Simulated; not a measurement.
# V_C (site 1) (+1) in a 108-atom cell of SiC (P6_3mc), part 2 of 2

Wanted: the geometry of V_C (site 1) at charge +1 in SiC (P6_3mc), and the states that it brings. We take a cell of 108 host atoms with 1 C taken out.

Plane-wave PAW DFT, r2SCAN; relaxation and single points of a defect supercell at fixed charge in a uniform background.

So far: Starting point; Geometry, r2SCAN.

### 3. Levels and charges at this geometry

Level of this step: plane-wave PAW DFT, r2SCAN; single point of a charged defect supercell on the structure relaxed with r2SCAN; PAW set soft_1.

Defect states can disperse in a cell of this size, so the energy is taken again at a 2×2×2 shifted mesh, on the relaxed structure. This run also reports how far each state near the gap is spread, and the spin density at the nuclei.

The sampling is now a 2×2×2 shifted mesh.

File qp1_M1.point/input.yaml:

```yaml
crystal:
  checkpoint: "../qp1_M1.relax.run"
  host: checkpoint
total_charge: 1
basis:
  ecutwfc: 500
  xc_grid: 2
hamiltonian:
  xc: r2scan
  pseudopotentials: { kind: paw, paw: { folder: soft_1 } }
kpoints:
  mp_grid: { grid: [2, 2, 2], shift: [0.5, 0.5, 0.5] }
magnetization:
  spin_polarized: true
  initial_magnetization: 1
  spin_locking: { lock_magnetization: hard }
scf:
  occupations: { method: fermi_dirac, width: 0.01 }
  max_iter: 80
output:
  forces: true
  eigenvalues: true
  charged_corrections:
    epsilon: [7.09, 7.09, 7.35]
    static_epsilon: [10.43, 10.43, 10.95]
    defect_position: [0.555556, 0.444444, 0.541528]
  eigenstates: { localisation: true }
  populations: true
  efg: {}
checkpoint:
  read: "../qp1_M1.relax.run"
  write: "../qp1_M1.point.run"
  compress: false
  write_wavefunctions: false
  write_every: 100000
```

Launch:

```sh
dft run input.yaml --threads 4 --pin off --max-ram 15073MiB --backend cpu --events-out ev --progress --plain --runs-dir out
```

Numbers of over 12 decimals in the logs are rounded to 6 here.

The log of the run:

```text
[...]
crystal.checkpoint: the structure is that of <dir>, a `relax` run, at its step 10: its result, under r2scan at a charge of 1 e; 107 atoms read, 0 with a starting moment; crystal.structure_sha256 for this input is
[...]
Crystal: 107 atoms, lattice volume = 1066.620 Å³
Basis set: ecut = 500 eV, 27187 PW (Γ), exchange–correlation on 144×144×240 points (8 copies of the dense FFT grid, shifted against one another)
Bands: 321, of which v1, the nominal top of the filled ones, is band 214 counted from 1 (213 counted from 0)
Symmetry: 1 space group operations
[...]
k-points: 4 of 8 (time reversal used)
[...]
Stability of the state it starts from, as read at its close in the collinear treatment: not read, because the mixer in use, unlike msr1, does not test its closes by its own steps (another_mixer); its run was given moments
Starting moments: Σ|m| = 1 μB on 107 of 107 sites; this step starts from the density that it was given
[...]
SCF iter  13: F=-47885.257414 eV  HF=-47885.257414 eV  |F-HF|=3.06e-10  |Δ(HF+E_count)|=   5.72e-9  Δρ=3.08e-7 (↑3.08e-7 ↓3.08e-7)  dr2=3.15e-9  dr2_τ=1.23e-11  dr2_m=9.49e-11  M=1.000 μB ∫|m|=1.144 μB  ethr=2.66e-12  ⟨swp⟩=4.4  Hψ=6444  notcnv=0
SCF 1 converged in 13 iterations: F = -47885.257414 eV  dr2 = 3.15e-9
[...]
this state was not tested for a lower state beside it, because the mixer in use, unlike msr1, does not test its closes by its own steps (another_mixer; see scf.mixing.algorithm and scf.lower_state_search)
SCF converged after 13 iterations
Magnetization: 1.0000 μB (214.0000 up, 213.0000 down)
Absolute magnetization: 1.1480 μB (∫|ρ↑−ρ↓|, with the PAW one-centre terms)
[...]
Per-site moments (μB) at R_I (Å): [(2.891216678116129e-5, 0.763544), (-5.963787501095635e-6, 0.762842), (0.00109502, 0.763548), [... 104 left out ...]
Free energy (F): -47885.257414 eV
[...]
Internal energy: -47885.257414 eV  (E = F + TS)
E sigma→0 (E₀):  -47885.257414 eV
Fermi energy:    11.622403 (↑ 11.668326, ↓ 10.852677) eV
[...]
--- Forces (eV/Å), atoms counted from 1 ---
  atom   1  Si     0.06472643    -0.01554582     0.05641527
  atom   2  Si    -0.01243294     0.02411833    -0.00448067
  [... 44 atoms left out ...]
  atom  47  C     -0.04391430    -0.03374891     0.00101626
  [... 3 atoms left out ...]
  atom  51  Si    -0.28094605    -0.04945281     0.14707237
  [... 1 atom left out ...]
  atom  53  Si    -0.11176650     0.28981760     0.01055572
  [... 2 atoms left out ...]
  atom  56  C      0.05754227    -0.03638146     0.02720570
  atom  57  C     -0.08688596     0.09551506     0.14056862
  [... 12 atoms left out ...]
  atom  70  C      0.05691307    -0.02522171    -0.02867100
  [... 17 atoms left out ...]
  atom  88  Si     0.07753341     0.12762132    -0.28180018
  [... 2 atoms left out ...]
  atom  91  C      0.16300701    -0.15479306    -0.15438022
  atom  92  C      0.00393737     0.04838496    -0.05935208
  [... 7 atoms left out ...]
  atom 100  Si    -0.14702336    -0.10734472    -0.29511309
  [... 7 atoms left out ...]
  max |Σ_I F_I| component: 5.06e-2 eV/Å
--- PAW observables at the nuclei: V_zz in 10²¹ V/m², potentials from the cell's mean, atoms counted from 1 ---
  [... 92 lines on atoms farther from the defect left out ...]
  atom  47  C  V_zz =    +1.240536   η = 0.1906   by run symmetry: allowed
            electrostatic potential = -418.858249 V   contact ρ = 865.626584 e/Å³   contact ρ_s (e/Å³): all electrons +0.001761, valence +0.003714
  [... 6 lines on atoms farther from the defect left out ...]
  atom  51  Si V_zz =    +6.193441   η = 0.2078   by run symmetry: allowed
[...]
atom  53  Si V_zz =    +5.383286   η = 0.2313   by run symmetry: allowed
[...]
atom  56  C  V_zz =    +1.176051   η = 0.0543   by run symmetry: allowed
[...]
atom  57  C  V_zz =    +0.686725   η = 0.3267   by run symmetry: allowed
[...]
atom  70  C  V_zz =    +1.253024   η = 0.2460   by run symmetry: allowed
[...]
atom  88  Si V_zz =    +6.295677   η = 0.2190   by run symmetry: allowed
[...]
atom  91  C  V_zz =    +0.795463   η = 0.1267   by run symmetry: allowed
[...]
atom  92  C  V_zz =    +1.117204   η = 0.1745   by run symmetry: allowed
[...]
atom 100  Si V_zz =    +5.336459   η = 0.3458   by run symmetry: allowed
[...]
F Makov-Payne    = n/a  (the rows are of the electrons' constant alone; dft place-levels tells what screens the charge)
[...]
--- Band table (eV; the first three rows and the last of 8) ---
[...]
[... further k-points left out ...]
--- Löwdin populations: 107 sites ---
  site symbol       q [e]    m [muB]
     0     Si      2.8954     0.0001
     1     Si      2.9006     0.0006
  [... 44 atoms left out ...]
    46      C      4.9632     0.0040
  [... 3 atoms left out ...]
    50     Si      3.1498     0.1385
  [... 1 atom left out ...]
    52     Si      3.1680     0.1970
  [... 2 atoms left out ...]
    55      C      4.9740     0.0008
    56      C      4.9703     0.0194
  [... 12 atoms left out ...]
    69      C      4.9617     0.0014
  [... 17 atoms left out ...]
    87     Si      3.1431     0.1088
  [... 2 atoms left out ...]
    90      C      4.9811     0.0140
    91      C      4.9637     0.0038
  [... 7 atoms left out ...]
    99     Si      3.1653     0.2276
  [... 7 atoms left out ...]
  spilling = 0.010415 (of n_electrons = 427.000000)
```

Run time: 8.8 min. Hardware: 4 threads of Arm Neoverse V2, shared host; peak memory 8.7 GiB.

Under r2SCAN at a 2×2×2 shifted mesh the largest force component on this structure is 0.30 eV/Å, so it isn't at rest in these settings.

From eigenstates.tsv, first k-point; energies on the run's zero. The participation number counts the atoms that a state is spread over, of 107; bands count from 0.

| spin | band | energy (eV) | occupation | participation | largest share on | share |
| --- | --- | --- | --- | --- | --- | --- |
| down | 207 | 9.170 | 1.00 | 67.3 | C48 | 0.03 |
| down | 208 | 9.244 | 1.00 | 68.7 | C58 | 0.03 |
| down | 209 | 9.341 | 1.00 | 74.6 | C105 | 0.03 |
| down | 210 | 9.425 | 1.00 | 68.7 | C24 | 0.03 |
| down | 211 | 9.489 | 1.00 | 63.2 | C71 | 0.03 |
| down | 212 | 9.618 | 1.00 | 69.6 | C36 | 0.03 |
| down | 213 | 11.833 | 0.00 | 11.0 | Si100 | 0.20 |
| down | 214 | 12.209 | 0.00 | 13.4 | Si88 | 0.19 |
| down | 215 | 12.293 | 0.00 | 12.5 | Si51 | 0.23 |
| down | 216 | 12.880 | 0.00 | 97.1 | Si51 | 0.02 |
| down | 217 | 12.922 | 0.00 | 96.9 | Si53 | 0.02 |
| up | 208 | 9.231 | 1.00 | 68.5 | C58 | 0.03 |
| up | 209 | 9.328 | 1.00 | 73.0 | C105 | 0.03 |
| up | 210 | 9.419 | 1.00 | 68.1 | C24 | 0.03 |
| up | 211 | 9.482 | 1.00 | 62.6 | C71 | 0.03 |
| up | 212 | 9.607 | 1.00 | 68.3 | C36 | 0.03 |
| up | 213 | 10.958 | 1.00 | 11.7 | Si100 | 0.18 |
| up | 214 | 11.921 | 0.00 | 11.7 | Si88 | 0.21 |
| up | 215 | 12.107 | 0.00 | 13.6 | Si51 | 0.18 |
| up | 216 | 12.838 | 0.00 | 93.0 | Si51 | 0.03 |
| up | 217 | 12.895 | 0.00 | 98.8 | Si53 | 0.02 |
| up | 218 | 13.119 | 0.00 | 93.9 | Si4 | 0.02 |

Under r2SCAN at the first k-point of a 2×2×2 shifted mesh, the highest filled state is spin up, spread over 12 of 107 atoms, and the lowest empty one, 0.88 eV above it, is spin down, spread over 11 of 107 atoms.

Valence electrons by atom (Löwdin), nearest atoms first, with the excess over far atoms of the same element, which can also hold differences between inequivalent host sites (the log counts sites from 0):

| atom | distance from the centre (Å) | electrons | excess |
| --- | --- | --- | --- |
| Si88 | 1.85 | 3.143 | 0.236 |
| Si51 | 1.85 | 3.150 | 0.243 |
| Si53 | 1.87 | 3.168 | 0.261 |
| Si100 | 1.91 | 3.165 | 0.258 |
| C92 | 2.96 | 4.964 | -0.034 |
| C56 | 2.98 | 4.974 | -0.024 |
| C47 | 2.98 | 4.963 | -0.035 |
| C70 | 3.01 | 4.962 | -0.036 |

The largest moments in the atoms' spheres: Si100 0.05, Si53 0.04, Si51 0.03, Si88 0.02, C11 0.02, C45 0.02 μB.

Contact couplings A = (2/3) μ0 ge μB gN μN ρs / (2S h), for each element's most abundant magnetic isotope:

| atom | isotope | distance from the centre (Å) | contact spin density (e/Å³) | A (MHz) |
| --- | --- | --- | --- | --- |
| Si100 | 29Si | 1.91 | 1.61 | -211.9 |
| Si53 | 29Si | 1.87 | 1.40 | -183.9 |
| Si51 | 29Si | 1.85 | 0.917 | -120.8 |
| Si88 | 29Si | 1.85 | 0.809 | -106.5 |
| Si5 | 29Si | 4.67 | 0.310 | -40.9 |
| C11 | 13C | 3.06 | 0.194 | 32.3 |
| Si17 | 29Si | 4.66 | 0.216 | -28.4 |
| C106 | 13C | 3.07 | 0.167 | 27.9 |
| C23 | 13C | 3.05 | 0.151 | 25.2 |
| C94 | 13C | 3.03 | 0.125 | 20.8 |

From the caveats of place-levels on the r2SCAN run of this state at a 2×2×2 shifted mesh, each cut to its opening words:

- charge +1 (1 μB): it parts from the run at its places by a charge that spreads by about 1.4 Å along one vector (1.4 Å or more is wide), by its potential at epsilon [7.09, 7.09, [...]
- charge +1 (1 μB): the host's ions (past the first shell or, of a walk that freed a part, those that it held) aren't shown at rest: they stand up to 0.074 Å off their sites, 0.72 [...]
- charge +1 (1 μB): flagged: stability check not made

### 4. What came out

```json
{
 "charge": "+1",
 "total moment": "1.00 μB, locked in the input",
 "energy gained in the first finished relaxation of this state as set up": "4.05 eV, from the randomly displaced start",
 "largest displacement from the ideal sites": "0.08 Å",
 "atoms nearest to the centre": "Si 1.85, Si 1.85, Si 1.87, Si 1.91, C 2.96, C 2.98, C 2.98, C 3.01, C 3.02, C 3.02, C 3.03 Å",
 "correction by place-levels, image charge and alignment (r2SCAN)": "0.07 eV",
 "highest filled state at the first k-point": "spin up, spread over 12 of 107 atoms",
 "lowest empty state at the first k-point": "0.88 eV above it, spin down, spread over 11 of 107 atoms"
}
```

At charge +1 the cell relaxes by 4.05 eV from its start (a figure that depends in part on that start) in its first finished relaxation; after the last one (r2SCAN) atoms stand up to 0.08 Å from the ideal sites; at the first k-point the highest filled state is spread over 12 of 107 atoms and the lowest empty one lies 0.88 eV above it. place-levels (r2SCAN) holds charge +1 at 1 μB, and puts (+2/+1) at 1.15 eV and (+1/0) at 1.39 eV above the valence top, with a gap of 2.37 eV. The energy fell by 4.047 eV from the randomly displaced start; against the sites as typed, Si53 ends farthest off, by 0.08 Å, once the mean shift is taken out. Against a neutral run at the same places, place-levels reads the difference in charge as wide (1.44 Å where it is widest against the cell, wide from 1.36 Å); the carrier so read can be that of either run. Limits: r2SCAN makes the gap too small and tends to spread out bound carriers; force components of up to 0.30 eV/Å remain in a run at the final settings.

[Logs are printed without paths, hosts, clocks, repeated set-up lines and the standing remarks that a program may print on its own settings, such as how far it seeks lower states.]

[Hosts, paths, dates, database ids (printed as entryN), source tags and the programs' standing remarks are cut or masked in the printed files.]

[A defect's name tells the site on which it was built; relaxed atoms can leave that site.]

[For some hosts the program warned that the k-mesh of the response run may be too coarse for force constants and the static dielectric constant; such warnings are not shown here.]
